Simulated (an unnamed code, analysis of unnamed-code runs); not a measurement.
# Charge state 0 of V_Br (site 2) in Li6MgBr8 (Fm-3m), part 2 of 2

How does the lattice of Li6MgBr8 (Fm-3m) respond to V_Br (site 2) at charge 0, and which states lie at the filling edge? The model is a cell of 60 host atoms with 1 Br taken out.

unnamed code; plane-wave PAW DFT, r2SCAN; relaxation and single points of a defect supercell.

So far: Set-up; Relaxing the atoms, r2SCAN.

**3. Single point**

Level of this step: plane-wave PAW DFT, r2SCAN; single point of a neutral defect supercell on the structure relaxed with r2SCAN (unnamed code).

This run also reports how far each state near the gap is spread, and the spin density at the nuclei.

Input file q0_M1.point/input.yaml:

```yaml
crystal:
  checkpoint: "../q0_M1.relax_smeared.run"
  host: checkpoint
basis:
  ecutwfc: 500
  xc_grid: 2
hamiltonian:
  xc: r2scan
kpoints:
  mp_grid: { grid: [1, 1, 1] }
magnetization:
  spin_polarized: true
  initial_magnetization: 1
  spin_locking: { lock_magnetization: hard }
scf:
  occupations: { method: fermi_dirac, width: 0.01 }
  max_iter: 100
output:
  forces: true
  eigenvalues: true
  charged_corrections:
    epsilon: 3.52
    static_epsilon: 11.03
    defect_position: [0.25, 0.25, 0.75]
  eigenstates: { localisation: true }
  populations: true
  efg: {}
  band_densities: [{ bands: [v1, v1] }, { bands: [c1, c1] }]
  write_density: true
  write_potential: true
  volumetric_format: npy
checkpoint:
  read: "../q0_M1.relax_smeared.run"
  write: "../q0_M1.point.run"
  compress: false
  write_wavefunctions: false
  write_every: 100000
```

The run is started by

```bash
$ dft run input.yaml --threads 4 --pin off --max-ram 7536MiB --backend cpu --events-out ev --progress --plain --runs-dir out
```

Numbers of over 12 decimals in the logs are rounded to 6 here.

Log:

```text
[...]
crystal.checkpoint: the structure is that of <dir>, a `relax` run, at its step 5: its result, under r2scan at a charge of 0 e; 59 atoms read, 0 with a starting moment; crystal.structure_sha256 for this input is
[...]
Crystal: 59 atoms, lattice volume = 1323.613 Å³
Basis set: ecut = 500 eV, 33401 PW (Γ), exchange–correlation on 162×162×162 points (8 copies of the dense FFT grid, shifted against one another)
Bands: 224, of which v1, the nominal top of the filled ones, is band 165 counted from 1 (164 counted from 0)
Symmetry: 1 space group operations
[...]
k-points: 1
[...]
Stability of the state it starts from, as read at its close in the collinear treatment: not read, because the mixer in use, unlike msr1, does not test its closes by its own steps (another_mixer); its run was given moments
Starting moments: Σ|m| = 1 μB on 59 of 59 sites; this step starts from the density that it was given
[...]
SCF iter   1: F=—  HF=-99306.749341 eV  |F-HF|=—  |Δ(HF+E_count)|=         —  Δρ=3.51e-7 (↑3.51e-7 ↓3.42e-7)  dr2=3.34e-9  dr2_τ=2.66e-11  dr2_m=1.71e-12  M=1.000 μB ∫|m|=1.039 μB  β_m=1.20  ethr=3.22e-12  ⟨swp⟩=4.5  Hψ=1074  notcnv=0
[...]
SCF iter   2: F=-99306.749341 eV  HF=-99306.749341 eV  |F-HF|=1.72e-9  |Δ(HF+E_count)|=   1.48e-9  Δρ=2.57e-7 (↑2.55e-7 ↓2.57e-7)  dr2=1.99e-9  dr2_τ=1.50e-11  dr2_m=8.76e-14  M=1.000 μB ∫|m|=1.039 μB  ethr=1.01e-12  ⟨swp⟩=5.5  Hψ=1673  notcnv=0
SCF 1 converged in 2 iterations: F = -99306.749341 eV  dr2 = 1.99e-9
[...]
this state was not tested for a lower state beside it, because the mixer in use, unlike msr1, does not test its closes by its own steps (another_mixer; see scf.mixing.algorithm and scf.lower_state_search)
SCF converged after 2 iterations
Magnetization: 1.0000 μB (165.0000 up, 164.0000 down)
Absolute magnetization: 1.0392 μB (∫|ρ↑−ρ↓|, with the PAW one-centre terms)
[...]
Per-site moments (μB) at R_I (Å): [(0.00161715, 1.128306), (0.022214, 1.125030), (0.00161526, 1.127698), [... 56 left out ...]
Free energy (F): -99306.749341 eV
[...]
Internal energy: -99306.749341 eV  (E = F + TS)
E sigma→0 (E₀):  -99306.749341 eV
Fermi energy:    5.908729 (↑ 6.280981, ↓ 4.009646) eV
[...]
--- Forces (eV/Å), atoms counted from 1 ---
  atom   1  Li    -0.00075605     0.00023784    -0.00034019
  atom   2  Li    -0.00086079    -0.00017250     0.00014382
  [... 4 atoms left out ...]
  atom   7  Li    -0.00366043     0.00027683     0.00073464
  [... 1 atom left out ...]
  atom   9  Li    -0.00062851     0.00001561    -0.00058893
  [... 3 atoms left out ...]
  atom  13  Li    -0.00036816     0.00291223    -0.00014468
  [... 3 atoms left out ...]
  atom  17  Li    -0.00247202     0.00059717    -0.00199918
  [... 3 atoms left out ...]
  atom  21  Li    -0.00168686     0.00117436     0.00076071
  [... 16 atoms left out ...]
  atom  38  Br    -0.00027891    -0.00053855     0.00149102
  [... 5 atoms left out ...]
  atom  44  Br    -0.00044253     0.00117618     0.00019042
  [... 9 atoms left out ...]
  atom  54  Br     0.00140626    -0.00039015     0.00006855
  [... 3 atoms left out ...]
  atom  58  Br     0.00068146     0.00009730     0.00016845
  [... 1 atom left out ...]
  max |Σ_I F_I| component: 2.68e-2 eV/Å
--- PAW observables at the nuclei: V_zz in 10²¹ V/m², potentials from the cell's mean, atoms counted from 1 ---
  [... 2 lines on atoms farther from the defect left out ...]
  atom   2  Li V_zz =    +0.008523   η = 0.4112   by run symmetry: allowed
            electrostatic potential = -166.016875 V   contact ρ = 93.862545 e/Å³   contact ρ_s (e/Å³): all electrons +0.056322, valence +0.052202
  [... 8 lines on atoms farther from the defect left out ...]
  atom   7  Li V_zz =    +0.008955   η = 0.3994   by run symmetry: allowed
[...]
atom   9  Li V_zz =    +0.008658   η = 0.4202   by run symmetry: allowed
[...]
atom  13  Li V_zz =    +0.009152   η = 0.3984   by run symmetry: allowed
[...]
atom  17  Li V_zz =    +0.008925   η = 0.4050   by run symmetry: allowed
[...]
atom  21  Li V_zz =    +0.008678   η = 0.4037   by run symmetry: allowed
[...]
atom  38  Br V_zz =    -1.727019   η = 0.4586   by run symmetry: allowed
[...]
atom  44  Br V_zz =    -1.728745   η = 0.4574   by run symmetry: allowed
[...]
atom  54  Br V_zz =    -1.727147   η = 0.4605   by run symmetry: allowed
[...]
atom  58  Br V_zz =    -1.721942   η = 0.4709   by run symmetry: allowed
[...]
--- Band table (eV) ---
[...]
--- Löwdin populations: 59 sites ---
  site symbol       q [e]    m [muB]
     0     Li      2.3812     0.0005
     1     Li      2.4211     0.0805
  [... 4 atoms left out ...]
     6     Li      2.4194     0.0776
  [... 1 atom left out ...]
     8     Li      2.4214     0.0809
  [... 3 atoms left out ...]
    12     Li      2.4197     0.0780
  [... 3 atoms left out ...]
    16     Li      2.4200     0.0786
  [... 3 atoms left out ...]
    20     Li      2.4207     0.0798
  [... 16 atoms left out ...]
    37     Br      7.5911     0.0104
  [... 5 atoms left out ...]
    43     Br      7.5911     0.0103
  [... 9 atoms left out ...]
    53     Br      7.5911     0.0103
  [... 3 atoms left out ...]
    57     Br      7.5911     0.0103
  [... 1 atom left out ...]
  spilling = 0.006704 (of n_electrons = 329.000000)
--- Band densities, each state counted as filled ---
  window                                       electrons  max residual (eV)  cut levels
  bands: [v1, v1]                    1.000000 + 1.000000             4.7e-5           0
  bands: [c1, c1]                    1.000000 + 1.000000             1.7e-5           0
```

It took 37 s on 4 threads of Arm Neoverse V1, shared host; peak memory 2.6 GiB; 2.4 min of CPU time.

States next to the filling edge at the first k-point, on the run's own zero (eigenstates.tsv). The participation number counts the atoms that a state is spread over, of 59; bands count from 0.

| spin | band | energy (eV) | occupation | participation | largest share on | share |
| --- | --- | --- | --- | --- | --- | --- |
| down | 158 | 1.317 | 1.00 | 25.0 | Br30 | 0.08 |
| down | 159 | 1.317 | 1.00 | 24.4 | Br30 | 0.09 |
| down | 160 | 1.317 | 1.00 | 22.0 | Br29 | 0.10 |
| down | 161 | 1.544 | 1.00 | 33.6 | Br29 | 0.05 |
| down | 162 | 1.545 | 1.00 | 34.2 | Br31 | 0.06 |
| down | 163 | 1.545 | 1.00 | 33.6 | Br30 | 0.05 |
| down | 164 | 6.464 | 0.00 | 13.9 | Li9 | 0.11 |
| down | 165 | 7.253 | 0.00 | 30.0 | Mg25 | 0.07 |
| down | 166 | 7.947 | 0.00 | 51.2 | Br32 | 0.03 |
| down | 167 | 8.213 | 0.00 | 56.2 | Li8 | 0.03 |
| down | 168 | 8.213 | 0.00 | 51.3 | Li24 | 0.03 |
| up | 159 | 1.314 | 1.00 | 24.0 | Br29 | 0.08 |
| up | 160 | 1.315 | 1.00 | 21.9 | Br29 | 0.10 |
| up | 161 | 1.541 | 1.00 | 33.6 | Br29 | 0.05 |
| up | 162 | 1.541 | 1.00 | 34.2 | Br31 | 0.06 |
| up | 163 | 1.542 | 1.00 | 33.7 | Br30 | 0.05 |
| up | 164 | 5.354 | 1.00 | 10.1 | Li9 | 0.13 |
| up | 165 | 7.208 | 0.00 | 29.7 | Mg25 | 0.07 |
| up | 166 | 7.944 | 0.00 | 51.3 | Br32 | 0.03 |
| up | 167 | 8.204 | 0.00 | 55.7 | Li10 | 0.03 |
| up | 168 | 8.204 | 0.00 | 55.0 | Li24 | 0.03 |
| up | 169 | 8.205 | 0.00 | 57.2 | Li15 | 0.03 |

Under r2SCAN at the zone centre alone, the highest filled state is spin up, spread over 10 of 59 atoms, and the lowest empty one, 1.11 eV above it, is spin down, spread over 14 of 59 atoms.

Löwdin populations of the atoms near the centre, and their excess over far atoms of the same element, which can also hold differences between inequivalent host sites (the log counts sites from 0):

| atom | distance from the centre (Å) | electrons | excess |
| --- | --- | --- | --- |
| Li9 | 2.72 | 2.421 | 0.039 |
| Li17 | 2.72 | 2.420 | 0.038 |
| Li13 | 2.72 | 2.420 | 0.037 |
| Li7 | 2.72 | 2.419 | 0.037 |
| Li2 | 2.72 | 2.421 | 0.039 |
| Li21 | 2.72 | 2.421 | 0.038 |
| Br54 | 3.84 | 7.591 | 0.004 |
| Br58 | 3.85 | 7.591 | 0.004 |

The atoms' spheres hold 0.24 of the 1 μB, none over 0.03 μB.

Contact couplings A = (2/3) μ0 ge μB gN μN ρs / (2S h), for each element's most abundant magnetic isotope:

| atom | isotope | distance from the centre (Å) | contact spin density (e/Å³) | A (MHz) |
| --- | --- | --- | --- | --- |
| Br35 | 79Br | 7.75 | 0.501 | 83.4 |
| Br34 | 79Br | 7.76 | 0.501 | 83.4 |
| Br33 | 79Br | 7.76 | 0.500 | 83.3 |
| Br53 | 79Br | 3.87 | 0.450 | 74.9 |
| Br56 | 79Br | 3.87 | 0.450 | 74.9 |
| Br45 | 79Br | 3.87 | 0.449 | 74.8 |
| Br36 | 79Br | 3.86 | 0.448 | 74.7 |
| Br41 | 79Br | 3.86 | 0.447 | 74.4 |
| Br48 | 79Br | 3.86 | 0.446 | 74.3 |
| Br51 | 79Br | 3.86 | 0.446 | 74.3 |

Spin density in the ac plane at fractional y = 0.250, through the centre, with atoms of Li and Br within 0.45 Å of it.

Ten even steps from '0' (-0.04 × 1e-2 e/Å³) to '9' (3.48 × 1e-2 e/Å³), each cell a mean:
```
0100000110000010000000000000000
0000123333210000000000000000000
0001245665321000000000000000000
0012467777542100000000000000000
0124678998764210000000000000000
0135789999875310100000000000001
0135789999875310000000000000000
0124578888654210000000000000000
0012356776532100000000000000000
0000134554310000000000000000000
1000012222100001000000000000000
0100000000000010000000000000000
0000000010000000000000000000000
0000000000000000010000000000010
0000000000000000000000000000000
0000000000000000000000000000000
0000000000000000000000000000000
0000000000000000000000000000000
0000000000000000000000000000000
0000000000000000000000000000000
0000000000000000000000000000000
0000000000000000000000000000000
0000000000000000010000000000010
0000000110000000000000000000000
```
Columns run along a (11.0 Å), rows up along c (11.0 Å). Atoms in or near the plane, at fractional coordinates: Li at (0.00, 0.25), Li at (0.50, 0.75), Li at (0.00, 0.75), Li at (0.50, 0.25), Li at (0.25, 0.00), Li at (0.75, 0.50), Li at (0.25, 0.50), Li at (0.75, 0.00), Br at (0.25, 0.25), Br at (0.75, 0.75), Br at (0.75, 0.25), Br at (0.00, 0.00), Br at (0.50, 0.50), Br at (0.00, 0.50) and more.

Electrostatic potential energy in the ac plane at fractional y = 0.250, through the centre, with atoms of Li and Br within 0.45 Å of it. With pseudopotentials it is smooth inside the atoms' cores, unlike the true potential.

Values in eV, 13 rows by 16 columns, each cell a mean:
```
-45  -5   5  -8 -12   3   2 -37 -44  -2   5  -7 -12   3   3 -34
  3   6   7   6   6   7   7   4   4   6   7   4   4   6   7   4
-11   3   8   8   8   8   5  -7 -10   4   3 -33 -42  -3   5  -6
-19   2   8   8   8   8   5 -13 -18   3   1 -48 -57  -8   4 -11
  4   6   8   7   7   8   7   4   4   6   7   2   0   6   7   4
-27   1   6  -2  -5   5   4 -20 -26   2   6  -2  -4   5   5 -18
-64 -11   4 -16 -22   2  -1 -56 -63  -8   4 -16 -23   1   0 -52
-10   4   6   3   2   6   6  -6 -10   5   6   2   1   6   6  -5
  1   6   6  -5 -10   5   6   3   2   6   6  -5 -10   5   6   3
-23   1  -1 -54 -64 -10   4 -16 -23   2   0 -55 -64 -10   4 -15
 -4   4   4 -20 -27   1   5  -2  -4   5   5 -20 -27   1   6  -1
  1   6   7   5   4   6   7   2   1   6   7   4   4   6   7   3
-56  -8   4 -11 -17   2   1 -47 -55  -5   4 -12 -18   2   1 -44
```
Columns run along a (11.0 Å; values clipped at the 3rd and 97th percentile), rows up along c (11.0 Å). Atoms in or near the plane, at fractional coordinates: Li at (0.00, 0.25), Li at (0.50, 0.75), Li at (0.00, 0.75), Li at (0.50, 0.25), Li at (0.25, 0.00), Li at (0.75, 0.50), Li at (0.25, 0.50), Li at (0.75, 0.00), Br at (0.25, 0.25), Br at (0.75, 0.75), Br at (0.75, 0.25), Br at (0.00, 0.00), Br at (0.50, 0.50), Br at (0.00, 0.50) and more.

Valence density in the ac plane at fractional y = 0.250, through the centre, with atoms of Li and Br within 0.45 Å of it. It is the smooth field of the valence electrons, not physical close to the nuclei.

Ten steps, logarithmic in the rise over the least value, from '_' (0.0 e/Å³) to '@' (6.2 e/Å³), each cell a mean:
```
++**++==::__==%%%%==..::--++**++++**==::....**%%##....::==**++
**++==::..____....____..::==++**++++--..____..::..____..--++++
----::..________________..::------::..____..::::::..____..::--
....________________________......____..::--======--::..____..
++--________________________--++==____::--++******++--..____==
@@##..____________________..##@@%%--..::==**++==++**==::..--%%
%%**..______________________**%%##::..::==****++****==::..::##
..____________________________....____..--==++**++==--..____..
::::..____________________..::::::..____..::------::..____..::
====--..________________..--======--::..____......____..::--==
****++--..__::++++..__..--++******++==::____--++--____::==++**
==++**==::..++@@@@++..::==**++==++**++--..::%%@@%%::..--++**++
++**++==::__==%%%%--..::--++**++++**==::....**%%**....::==**++
++++==::..____....____..::==++++++==--..____..::..____..--==++
----::..__....::::....__..::------::..____..::::::..____..::--
....____..::========::..____......____..::--======--::..____..
++::__..::==++****++==::..__::==--____..--++******++--..____--
@@##....--++**====**++--....##@@%%--..::==**++--++**==::..--%%
%%++....--++**++++**++--....**%%##::..::==****++****==::..::##
::..____::==++++++++==::..__..::..____..--==++**++==--..____..
::....__..::--------::..__....::::..____..::------::..____..::
====--..____........____..--======--::..____......____..::--==
****++--..__..====..__..--++******++==::____--++--____::==++**
==++**==::..++@@@@++..::==**++==++**++--..::%%@@%%::..--++**++
```
Columns run along a (11.0 Å), rows up along c (11.0 Å). Atoms in or near the plane, at fractional coordinates: Li at (0.00, 0.25), Li at (0.50, 0.75), Li at (0.00, 0.75), Li at (0.50, 0.25), Li at (0.25, 0.00), Li at (0.75, 0.50), Li at (0.25, 0.50), Li at (0.75, 0.00), Br at (0.25, 0.25), Br at (0.75, 0.75), Br at (0.75, 0.25), Br at (0.00, 0.00), Br at (0.50, 0.50), Br at (0.00, 0.50) and more.

From the caveats of place-levels on the r2SCAN run of this state at the zone centre alone, each cut to its opening words:

- charge 0 (1 μB): its only k-point is the zone centre, where a defect's energies can be off by tenths of an eV or more
- charge 0 (1 μB): flagged: stability check not made

**4. Outcome**

```
charge                                                                 : 0
total moment                                                           : 1.00 μB, locked in the input
energy gained in the first finished relaxation of this state as set up : 0.46 eV, from the randomly displaced start
largest displacement from the ideal sites                              : 0.04 Å
atoms nearest to the centre                                            : Li 2.72, Li 2.72, Li 2.72, Li 2.72, Li 2.72, Li 2.72 Å
highest filled state at the first k-point                              : spin up, spread over 10 of 59 atoms
lowest empty state at the first k-point                                : 1.11 eV above it, spin down, spread over 14 of 59 atoms
largest contact hyperfine coupling                                     : 83 MHz (79Br, Br35)
```

In words: At charge 0 the cell relaxes by 0.46 eV from its start (a figure that depends in part on that start) in its first finished relaxation; after the last one (r2SCAN) atoms stand up to 0.04 Å from the ideal sites; at the first k-point the highest filled state is spread over 10 of 59 atoms and the lowest empty one lies 1.11 eV above it. place-levels (r2SCAN) holds charge 0 at 1 μB, and puts (+1/0) at 4.23 eV above the valence top, with a gap of 5.58 eV. The energy fell by 0.457 eV from the randomly displaced start; against the sites as typed, Li9 ends farthest off, by 0.04 Å, once the mean shift is taken out. Keep in mind: sampling at the zone centre alone can move energies of charged and open-shell states by tenths of an eV or more in cells of this size; r2SCAN makes the gap too small and tends to spread out bound carriers.

[Logs are printed without paths, hosts, clocks, repeated set-up lines and the standing remarks that a program may print on its own settings, such as how far it seeks lower states.]

[Hosts, paths, dates, database ids (printed as entryN), source tags and the programs' standing remarks are cut or masked in the printed files.]

[A defect's name tells the site on which it was built; relaxed atoms can leave that site.]

[For some hosts the program warned that the k-mesh of the response run may be too coarse for force constants and the static dielectric constant; such warnings are not shown here.]
